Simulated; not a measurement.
# Carriers in TiO2

Aim: where do the bands of TiO2 have their extrema, how heavy are electrons and holes, and what Seebeck coefficient follows?

Calculated with an electronic-structure code; DFT PBEsol, scalar-relativistic, plane waves, PAW; PAW set soft_1.

### Step 1. Starting point

Symmetry: P2_1/c, No. 14, monoclinic system. The conventional cell has a = 4.813 Å, b = 4.872 Å, c = 5.041 Å, α = 90.00°, β = 99.86°, γ = 90.00°. Nearest to Ti lie 7 O at 1.88 to 2.20 Å. Nearest to O lie 4 Ti at 2.00 to 2.20 Å. O has 3 Ti at 1.88 to 2.03 Å nearest. Farther neighbours and most contacts between anions are not listed.

### Step 2. A first look on a coarse mesh

A coarse mesh with broad smearing shows cheaply whether there is a gap and how far the cell is from rest. The later settings follow from it.

The input, input.yaml:

```yaml
crystal:
  lattice:
    - [4.8126997814, 0.0, 0.0]
    - [0.0, 4.87188446, 0.0]
    - [-0.8628854487, 0.0, 4.9665942755]
  atoms:
    - { symbol: Ti, position: [0.27743526, 0.44719164, 0.71314827] }
    - { symbol: Ti, position: [0.72256474, 0.94719164, 0.78685173] }
    - { symbol: Ti, position: [0.72256474, 0.55280836, 0.28685173] }
    - { symbol: Ti, position: [0.27743526, 0.05280836, 0.21314827] }
    - { symbol: O, position: [0.44536099, 0.74236826, 0.96677186] }
    - { symbol: O, position: [0.55463901, 0.24236826, 0.53322814] }
    - { symbol: O, position: [0.55463901, 0.25763174, 0.03322814] }
    - { symbol: O, position: [0.44536099, 0.75763174, 0.46677186] }
    - { symbol: O, position: [0.06383822, 0.32303448, 0.35155674] }
    - { symbol: O, position: [0.93616178, 0.82303448, 0.14844326] }
    - { symbol: O, position: [0.93616178, 0.67696552, 0.64844326] }
    - { symbol: O, position: [0.06383822, 0.17696552, 0.85155674] }
kpoints:
  mp_grid: { grid: [4, 4, 4] }
hamiltonian:
  xc: pbesol
  pseudopotentials: { kind: paw, paw: { folder: soft_1 }, xc_functional: pbe }
scf:
  occupations: { method: gaussian, width: 0.1 }
output:
  forces: true
  stress: true
  eigenvalues: true
basis:
  ecutwfc: 600.0
```

Run with:

```sh
$ dft run input.yaml --threads 4 --pin off --max-ram 10240MiB --backend cpu --events-out ev --progress --plain --runs-dir out
```

Numbers of over 12 decimals in the logs are rounded to 6 here.

The log of the run:

```text
Engine: dft, x86_64-unknown-linux-gnu
Pseudopotentials: kind: paw
Pseudopotential: Ti, paw, valence charge 12, recommended cutoff 420 eV (normal), soft_1/Ti.paw
Pseudopotential: O, paw, valence charge 6, recommended cutoff 420 eV (normal), soft_1/O.paw
Functional definition: PBEsol
  exchange = pbesol_x
  correlation = pbesol_c
Crystal: 12 atoms, lattice volume = 116.451 Å³
Basis set: ecut = 600 eV, 3877 PW (Γ), exchange–correlation on 80×80×90 points (8 copies of the dense FFT grid, shifted against one another)
Bands: 60, of which v1, the nominal top of the filled ones, is band 48 counted from 1 (47 counted from 0)
Symmetry: 4 space group operations
Space group: P21/c (ITA 14), of the structure as read, at distance tolerance 4.9e-5 Å
k-points: 30 of 64
Non-local potential: Ti, projectors of the file, l = 0: 3, l = 1: 2, l = 2: 3, l = 3: 1
Non-local potential: O, projectors of the file, l = 0: 2, l = 1: 2, l = 2: 1
PAW form: soft (Blöchl's): semilocal exchange-correlation on the pseudo side does not see the compensation charge
PAW frozen core: Ti, regenerated for the run's functional, and the local potential with it (the file was generated under x = pbe(κ = 0.804, μ = 0.219515), c = pbe(β = 0.066725))
PAW frozen core: O, regenerated for the run's functional, and the local potential with it (the file was generated under x = pbe(κ = 0.804, μ = 0.219515), c = pbe(β = 0.066725))
PAW one-centre angular grid: Ti, 590 points (default); XC on 64 Gauss nodes
PAW one-centre angular grid: O, 110 points (default); XC on 64 Gauss nodes
Initial density: superposition of atomic densities (chi_scale 0.1, normalization cell, long waves kept (reshape's long-wave potential 0.02 eV rms))
Initial wavefunctions: pseudopotential atomic-orbital guess
Functional: x = pbesol(κ = 0.804, μ = 0.123457), c = pbesol(β = 0.046)
SCF iter   1: F=—  HF=-14399.339099 eV  |F-HF|=—  |Δ(HF+E_count)|=         —  Δρ=5.21e-2  dr2=2.85e0  ethr=3.10e-3  ⟨swp⟩=5.0  Hψ=6039  notcnv=0
preconditioner: auto → Resta (q_TF=auto, 2.642 Å⁻¹)  ε∞=8.7  [insulator: Δε(μ)=2.231 eV  Ē_g=9.938 eV  σ=0.100 eV  W_gap=1.00  n_scr=30 (ndim 8)  ℏωp=27.5 eV  f_vac=0.000  D(μ)=0.00/eV (n_scr^D=0)  ε∞_Penn≈8.7]
SCF iter   2: F=—  HF=-14399.289121 eV  |F-HF|=—  |Δ(HF+E_count)|=   5.00e-2  Δρ=3.15e-2  dr2=1.06e0  ethr=2.97e-3  ⟨swp⟩=2.0  Hψ=2255  notcnv=0  defer=175
SCF iter   3: F=—  HF=-14399.206657 eV  |F-HF|=—  |Δ(HF+E_count)|=   8.25e-2  Δρ=5.45e-3  dr2=4.96e-2  ethr=1.10e-3  ⟨swp⟩=2.2  Hψ=2620  notcnv=0  defer=175
SCF iter   4: F=—  HF=-14399.211854 eV  |F-HF|=—  |Δ(HF+E_count)|=   5.20e-3  Δρ=1.87e-3  dr2=5.25e-3  ethr=5.17e-5  ⟨swp⟩=2.5  Hψ=2408  notcnv=0  defer=85
automatic band count: iteration 4 solves 57 bands in place of 60: the levels show a gap, and the empty bands left out lie too high to hold charge; the band table lists the bands solved (type scf.n_extra_bands for more)
SCF iter   5: F=—  HF=-14399.213857 eV  |F-HF|=—  |Δ(HF+E_count)|=   2.00e-3  Δρ=5.34e-4  dr2=2.84e-4  ethr=5.47e-6  ⟨swp⟩=2.0  Hψ=2395  notcnv=0  defer=85
SCF iter   6: F=—  HF=-14399.213964 eV  |F-HF|=—  |Δ(HF+E_count)|=   1.07e-4  Δρ=1.60e-4  dr2=3.50e-5  ethr=2.96e-7  ⟨swp⟩=2.0  Hψ=2580  notcnv=0  defer=85
SCF iter   7: F=—  HF=-14399.213894 eV  |F-HF|=—  |Δ(HF+E_count)|=   7.03e-5  Δρ=4.56e-5  dr2=2.89e-6  ethr=3.65e-8  ⟨swp⟩=2.0  Hψ=2420  notcnv=0  defer=85
SCF iter   8: F=—  HF=-14399.213895 eV  |F-HF|=—  |Δ(HF+E_count)|=   8.74e-7  Δρ=9.13e-6  dr2=1.16e-7  ethr=3.01e-9  ⟨swp⟩=2.0  Hψ=2326  notcnv=0  defer=85
SCF iter   9: F=-14399.213895 eV  HF=-14399.213895 eV  |F-HF|=1.50e-9  |Δ(HF+E_count)|=   6.42e-8  Δρ=2.80e-6  dr2=9.04e-9  ethr=1.04e-10  ⟨swp⟩=10.2  Hψ=6713  notcnv=0
SCF 1 converged in 9 iterations: F = -14399.213895 eV  dr2 = 9.04e-9
  greatest PAW one-centre occupation: 0.998 electrons in one spin orbital (limit 2), on the Ti atom at site 3 (counted from 0), in its partial waves of l = 0
SCF converged after 9 iterations
Free energy (F): -14399.213895 eV
Harris-Foulkes:  -14399.213895 eV  (|F-HF|=1.50e-9)
Internal energy: -14399.213895 eV  (E = F + TS)
E sigma→0 (E₀):  -14399.213895 eV
Fermi energy:    11.183014 eV
--- Per-component energies (eV) ---
  E_band       = -677.079402
  E_kinetic    = 2460.845701
  E_local      = -5911.596016  (includes V_loc(G=0)·N_el)
  E_nonlocal   = 655.038575
  E_hartree    = 2226.669854
  E_xc         = -1030.595091
  E_vxc        = -1311.243389  (∫ρ·V_xc dr)
  E_paw        = -5313.892887  (= ΣΔE_a)
  E_vpaw       = -1023.463442  (= ΣTr[D̂ρ^β])
  E_aug_tail   = 0.001460  (compensation charges beyond the density's cutoff)
  E_ewald      = -7486.525333
  E_core_change = 0.839841  (= ΣΔE_core)
  E_smearing   = -0.000000  (= −TS)
  E_closure    = -0.000000  (closes the sum)
  Σ components = -14399.213895   (vs F -14399.213895, Δ=0.00e0)
--- Forces (eV/Å), atoms counted from 1 ---
  atom   1  Ti    -0.00903460    -0.13373575     0.06426678
  atom   2  Ti     0.00903460    -0.13373575    -0.06426678
  atom   3  Ti     0.00903460     0.13373575    -0.06426678
  atom   4  Ti    -0.00903460     0.13373575     0.06426678
  atom   5  O      0.04261231    -0.02808554    -0.01734921
  atom   6  O     -0.04261231    -0.02808554     0.01734921
  atom   7  O     -0.04261231     0.02808554     0.01734921
  atom   8  O      0.04261231     0.02808554    -0.01734921
  atom   9  O      0.02389348    -0.01344727    -0.03315807
  atom  10  O     -0.02389348    -0.01344727     0.03315807
  atom  11  O     -0.02389348     0.01344727     0.03315807
  atom  12  O      0.02389348     0.01344727    -0.03315807
  max |Σ_I F_I| component: 8.67e-18 eV/Å
--- Stress (GPa, compression-positive) ---
       -3.943153       0.000000      -0.409769
        0.000000      -3.736109       0.000000
       -0.409769       0.000000      -3.754538
  P = ⅓ Tr σ = -3.8113 GPa (-38.113 kbar)
--- Band table (eV; the first three rows and the last of 30) ---
  k-point 0: bands = [... 44 lower, 9.3893, 9.4985, 10.0431, 10.0530, 12.4711, 12.5689, 12.9482, 13.0557, ... 5 higher]
  k-point 1: bands = [... 44 lower, 9.0494, 9.4382, 9.7060, 9.8939, 12.4976, 12.7125, 12.8831, 12.9832, ... 5 higher]
  k-point 2: bands = [... 44 lower, 8.9678, 8.9678, 9.6400, 9.6400, 12.6809, 12.6809, 12.8906, 12.8906, ... 5 higher]
  k-point 29: bands = [... 44 lower, 8.8626, 8.8626, 9.1255, 9.1255, 12.5797, 12.5797, 12.9300, 12.9300, ... 5 higher]
```

Run time: 3.1 s. Hardware: 4 threads of Intel Xeon 6975P-C (Granite Rapids), shared host; peak memory 0.77 GiB.

The column dr2 measures how far the density is from self-consistency, as an energy; F and HF (Harris–Foulkes) agree once it is small.

A gap read on the k-mesh alone can miss the band edges.

Numbers from this step:

```yaml
free_energy: -14399.2139 eV
pressure: -3.811 GPa
energy_per_atom: -1199.9345 eV
volume_per_atom: 9.704 Å³/atom
vbm_k: 0, 0, 0
cbm_k: -0.5, 0, 0
gap_on_the_ground_state_mesh: 2.260 eV
direct_gap_on_the_ground_state_mesh: 2.332 eV
```

Force by atom:

```tsv
atom	x (eV/Å)	y (eV/Å)	z (eV/Å)	size
Ti1	-0.009	-0.134	0.064	0.149
Ti2	0.009	-0.134	-0.064	0.149
Ti3	0.009	0.134	-0.064	0.149
Ti4	-0.009	0.134	0.064	0.149
O5	0.043	-0.028	-0.017	0.054
O6	-0.043	-0.028	0.017	0.054
O7	-0.043	0.028	0.017	0.054
O8	0.043	0.028	-0.017	0.054
O9	0.024	-0.013	-0.033	0.043
O10	-0.024	-0.013	0.033	0.043
O11	-0.024	0.013	0.033	0.043
O12	0.024	0.013	-0.033	0.043
```

The cell starts stretched (-3.8 GPa), and the mesh shows a gap of 2.26 eV.

### Step 3. Relaxation

Band edges move by tens of meV for each per cent of volume, so cell and ions are relaxed before anything is read from the bands.

Edit input.yaml of step 2 so:

```diff
@@ -19,3 +19,3 @@
 kpoints:
-  mp_grid: { grid: [4, 4, 4] }
+  mp_grid: { grid: [6, 6, 6] }
 hamiltonian:
@@ -24,3 +24,3 @@
 scf:
-  occupations: { method: gaussian, width: 0.1 }
+  occupations: { method: gaussian, width: 0.02 }
 output:
@@ -31 +31,6 @@
   ecutwfc: 600.0
+relax:
+  adjacent_minimum: "off"
+  f_tol: 0.005
+  max_steps: 80
+  cell: { stress_tol: 0.05 }
```

The log of the run:

```text
[...]
Crystal: 12 atoms, lattice volume = 116.451 Å³
Basis set: ecut = 600 eV, 3877 PW (Γ), exchange–correlation on 80×80×90 points (8 copies of the dense FFT grid, shifted against one another)
Bands: 60, of which v1, the nominal top of the filled ones, is band 48 counted from 1 (47 counted from 0)
Symmetry: 4 space group operations
[...]
k-points: 80 of 216
[...]
SCF iter   1: F=—  HF=-14399.340249 eV  |F-HF|=—  |Δ(HF+E_count)|=         —  Δρ=5.21e-2  dr2=2.84e0  ethr=3.10e-3  ⟨swp⟩=5.3  Hψ=15590  notcnv=0  defer=3
[...]
SCF iter   9: F=-14399.214147 eV  HF=-14399.214147 eV  |F-HF|=3.55e-9  |Δ(HF+E_count)|=   6.92e-8  Δρ=3.86e-6  dr2=1.66e-8  ethr=1.04e-10  ⟨swp⟩=10.7  Hψ=19585  notcnv=0
SCF 1 converged in 9 iterations: F = -14399.214147 eV  dr2 = 1.66e-8
[...]
relax step   1: F+E_penalty+E_count = -14399.21414681 eV  Δ(F+E_penalty+E_count) = +0.000e0 eV  max|allowed force component| = 1.336e-1 eV/Å  Δτ_max = 0.0000 Å  P = -3.812 GPa  Ω = 116.451 Å³  (9 SCF iters, dr2 threshold 1.00e-7 eV, accepted)
Crystal: 12 atoms, lattice volume = 115.125 Å³
Basis set: ecut = 600 eV, 3841 PW (Γ), exchange–correlation on 80×80×90 points (8 copies of the dense FFT grid, shifted against one another)
[...]
iter 1 solved again at ethr=3.74e-6 eV; its pass at ethr=3.10e-3 eV (dr2=3.59e-3 eV) is discarded
[...]
SCF iter   6: F=-14399.236620 eV  HF=-14399.236620 eV  |F-HF|=5.70e-7  |Δ(HF+E_count)|=   4.65e-7  Δρ=3.11e-5  dr2=1.17e-6  ethr=1.25e-9  ⟨swp⟩=4.5  Hψ=19795  notcnv=0
SCF 2 converged in 6 iterations: F = -14399.236620 eV  dr2 = 1.17e-6
[...]
relax step   2: F+E_penalty+E_count = -14399.23662010 eV  Δ(F+E_penalty+E_count) = -2.247e-2 eV  max|allowed force component| = 7.456e-2 eV/Å  Δτ_max = 0.0067 Å  P = -1.183 GPa  Ω = 115.125 Å³  energy of the carried Pulay correction = +1.791e-4 eV  (6 SCF iters, dr2 threshold 1.20e-6 eV, accepted)
Crystal: 12 atoms, lattice volume = 114.523 Å³
Basis set: ecut = 600 eV, 3809 PW (Γ), exchange–correlation on 80×80×90 points (8 copies of the dense FFT grid, shifted against one another)
[...]
SCF iter   6: F=-14399.240473 eV  HF=-14399.240473 eV  |F-HF|=1.04e-7  |Δ(HF+E_count)|=   1.03e-7  Δρ=1.69e-5  dr2=3.59e-7  ethr=1.25e-9  ⟨swp⟩=5.0  Hψ=19322  notcnv=0
SCF 3 converged in 6 iterations: F = -14399.240473 eV  dr2 = 3.59e-7
relax step   3: F+E_penalty+E_count = -14399.24047321 eV  Δ(F+E_penalty+E_count) = -3.853e-3 eV  max|allowed force component| = 4.089e-2 eV/Å  Δτ_max = 0.0063 Å  P = +0.185 GPa  Ω = 114.523 Å³  energy of the carried Pulay correction = +2.610e-4 eV  (6 SCF iters, dr2 threshold 1.20e-6 eV, accepted)
[...]
relax step   4: F+E_penalty+E_count = -14399.24158460 eV  Δ(F+E_penalty+E_count) = -1.111e-3 eV  max|allowed force component| = 1.004e-1 eV/Å  Δτ_max = 0.0294 Å  P = -0.164 GPa  Ω = 114.426 Å³  energy of the carried Pulay correction = +2.742e-4 eV  (7 SCF iters, dr2 threshold 2.86e-7 eV, accepted)
[...]
relax step   5: F+E_penalty+E_count = -14399.24240625 eV  Δ(F+E_penalty+E_count) = -8.217e-4 eV  max|allowed force component| = 1.659e-2 eV/Å  Δτ_max = 0.0065 Å  P = +0.022 GPa  Ω = 114.457 Å³  energy of the carried Pulay correction = +2.700e-4 eV  (5 SCF iters, dr2 threshold 6.30e-7 eV, accepted)
[...]
relax step   6: F+E_penalty+E_count = -14399.24247167 eV  Δ(F+E_penalty+E_count) = -6.542e-5 eV  max|allowed force component| = 4.469e-3 eV/Å  Δτ_max = 0.0013 Å  P = -0.007 GPa  Ω = 114.478 Å³  energy of the carried Pulay correction = +2.672e-4 eV  (6 SCF iters, dr2 threshold 3.11e-8 eV, accepted)
Basis set: ecut = 600 eV, 3815 PW (Γ), exchange–correlation on 80×80×80 points (8 copies of the dense FFT grid, shifted against one another)
[...]
SCF iter   4: F=-14399.242211 eV  HF=-14399.242211 eV  |F-HF|=1.46e-11  |Δ(HF+E_count)|=  2.53e-10  Δρ=3.63e-7  dr2=8.54e-11  ethr=1.00e-12  ⟨swp⟩=3.2  Hψ=18136  notcnv=0
SCF 7 converged in 4 iterations: F = -14399.242211 eV  dr2 = 8.54e-11
relax step   7: F+E_penalty+E_count = -14399.24221082 eV  Δ(F+E_penalty+E_count) = +2.609e-4 eV  max|allowed force component| = 4.475e-3 eV/Å  Δτ_max = 0.0000 Å  P = -0.009 GPa  Ω = 114.478 Å³  stress off target by 2.37e-2 GPa  SCF on the basis re-selected at this cell (its energy is not comparable with the rows above)  (4 SCF iters)
basis re-selected at this cell: Δ(F+E_penalty+E_count) = +2.609e-4 eV, ΔP = -0.001 GPa vs the last step (what re-selecting the basis moved, of the pressure what is left beyond the Pulay correction that the steps carried, after the strain that the cell walked since its last selection, with what the two solves' SCF thresholds leave and, on support functions, any second-order correction that the steps lacked; it is no measure of the basis error at this ecutwfc). The dense FFT grid was sized anew with the basis: this SCF ran on 40×40×40 points, the steps before it on 40×40×45, so part of this shift can come from that change (see relax.cell in the input reference). [rest of the remark cut]
SCF converged after 4 iterations
Free energy (F): -14399.242211 eV
[...]
Internal energy: -14399.242211 eV  (E = F + TS)
E sigma→0 (E₀):  -14399.242211 eV
Fermi energy:    11.463646 eV
[...]
--- Forces (eV/Å), atoms counted from 1 ---
  atom   1  Ti     0.00048275     0.00165575    -0.00447501
  atom   2  Ti    -0.00048275     0.00165575     0.00447501
  atom   3  Ti    -0.00048275    -0.00165575     0.00447501
  atom   4  Ti     0.00048275    -0.00165575    -0.00447501
  atom   5  O      0.00024151    -0.00061277    -0.00051786
  atom   6  O     -0.00024151    -0.00061277     0.00051786
  atom   7  O     -0.00024151     0.00061277     0.00051786
  atom   8  O      0.00024151     0.00061277    -0.00051786
  atom   9  O      0.00057165     0.00223559     0.00230467
  atom  10  O     -0.00057165     0.00223559    -0.00230467
  atom  11  O     -0.00057165    -0.00223559    -0.00230467
  atom  12  O      0.00057165    -0.00223559     0.00230467
  max |Σ_I F_I| component: 8.67e-19 eV/Å
--- Stress (GPa, compression-positive) ---
       -0.009389       0.000000      -0.009974
        0.000000       0.000575       0.000000
       -0.009974       0.000000      -0.016767
  P = ⅓ Tr σ = -0.0085 GPa (-0.085 kbar)
--- Band table (eV; the first three rows and the last of 80) ---
  k-point 0: bands = [... 44 lower, 9.6526, 9.6916, 10.3194, 10.3379, 12.7962, 12.8563, 13.2965, 13.3941, ... 8 higher]
  k-point 1: bands = [... 44 lower, 9.4708, 9.6691, 10.1883, 10.2494, 12.7949, 12.9348, 13.2457, 13.3671, ... 8 higher]
  k-point 2: bands = [... 44 lower, 9.2081, 9.7430, 9.7488, 10.0881, 12.8528, 13.0933, 13.1668, 13.2559, ... 8 higher]
  k-point 79: bands = [... 44 lower, 9.1000, 9.1000, 9.3921, 9.3921, 12.9005, 12.9005, 13.2801, 13.2801, ... 8 higher]
--- Relaxed structure (6 steps of the walk, 6 accepted, 1 SCFs on fresh bases) ---
  F+E_penalty+E_count = -14399.24221082 eV   max|allowed force component| = 4.475e-3 eV/Å   (the final SCF, on the basis selected at the relaxed cell)
  cell:  # Å, volume = 114.4775 Å³
    - [4.780588, 8.932959187997977e-19, -0.00804609]
    - [9.042813187312844e-19, 4.861318, 5.6042303301794034e-18]
    - [-0.865431, 5.553014917966267e-18, 4.927349]
  atoms:
    - { symbol: Ti, position: [0.278633, 0.444967, 0.713693] }
    - { symbol: Ti, position: [0.721367, 0.944967, 0.786307] }
    - { symbol: Ti, position: [0.721367, 0.555033, 0.286307] }
    - { symbol: Ti, position: [0.278633, 0.055033, 0.213693] }
    - { symbol: O, position: [0.443782, 0.741427, 0.969390] }
    - { symbol: O, position: [0.556218, 0.241427, 0.530610] }
    - { symbol: O, position: [0.556218, 0.258573, 0.030610] }
    - { symbol: O, position: [0.443782, 0.758573, 0.469390] }
    - { symbol: O, position: [0.065134, 0.327768, 0.346705] }
    - { symbol: O, position: [0.934866, 0.827768, 0.153295] }
    - { symbol: O, position: [0.934866, 0.672232, 0.653295] }
    - { symbol: O, position: [0.065134, 0.172232, 0.846705] }
```

It took 52 s on 4 threads; peak memory 1.1 GiB; 3.3 min of CPU time.

Step by step:

```tsv
step	energy less that of the first step (eV)	largest force component (eV/Å)	pressure (GPa)	volume (Å³)
1	0.0000	0.1336	-3.81	116.45
2	-0.0225	0.0746	-1.18	115.12
3	-0.0263	0.0409	0.19	114.52
4	-0.0274	0.1004	-0.16	114.43
5	-0.0283	0.0166	0.02	114.46
6	-0.0283	0.0045	-0.01	114.48
7*	-0.0281	0.0045	-0.01	114.48
```

Relaxation steps marked * repeat the geometry before them on a plane-wave basis chosen anew for their cell, so energy and pressure can jump there.

Forces are held to the 4 operations that the run works with; a distortion that breaks them can't arise in this run.

```tsv
cell as run	before	after	change
a (Å)	4.813	4.781	-0.7 %
b (Å)	4.872	4.861	-0.2 %
c (Å)	5.041	5.003	-0.8 %
β (°)	99.86	100.06	+0.2 %
volume (Å³/atom)	9.70	9.54	-1.7 %
```

The atoms that moved most (Å, as changes of fractional coordinates times the final cell):

```tsv
atom	dx	dy	dz	length
O12	0.010	-0.023	-0.024	0.035
O11	-0.010	-0.023	0.024	0.035
O9	0.010	0.023	-0.024	0.035
O10	-0.010	0.023	0.024	0.035
O8	-0.010	0.005	0.013	0.017
O6	0.010	-0.005	-0.013	0.017
O7	0.010	0.005	-0.013	0.017
O5	-0.010	-0.005	0.013	0.017
```

Numbers from this step:

| Quantity | Value |
| --- | --- |
| free energy | -14399.2422 eV |
| pressure | -0.008527 GPa |
| energy per atom | -1199.9369 eV |
| volume per atom | 9.540 Å³/atom |
| gap on the ground-state mesh | 2.251 eV |
| direct gap on the ground-state mesh | 2.335 eV |

The relaxation ends with a largest force component of 0.0045 eV/Å and a pressure of -0.01 GPa.

[end of part 1 of 3]

[Launcher and loader lines and one remark on files are left out of these logs.]

[Logs are printed without paths, hosts, clocks, repeated set-up lines and the standing remarks that a program may print on its own settings, such as how far it seeks lower states.]

[Hosts, paths, dates, database ids (printed as entryN), source tags and the programs' standing remarks are cut or masked in the printed files.]
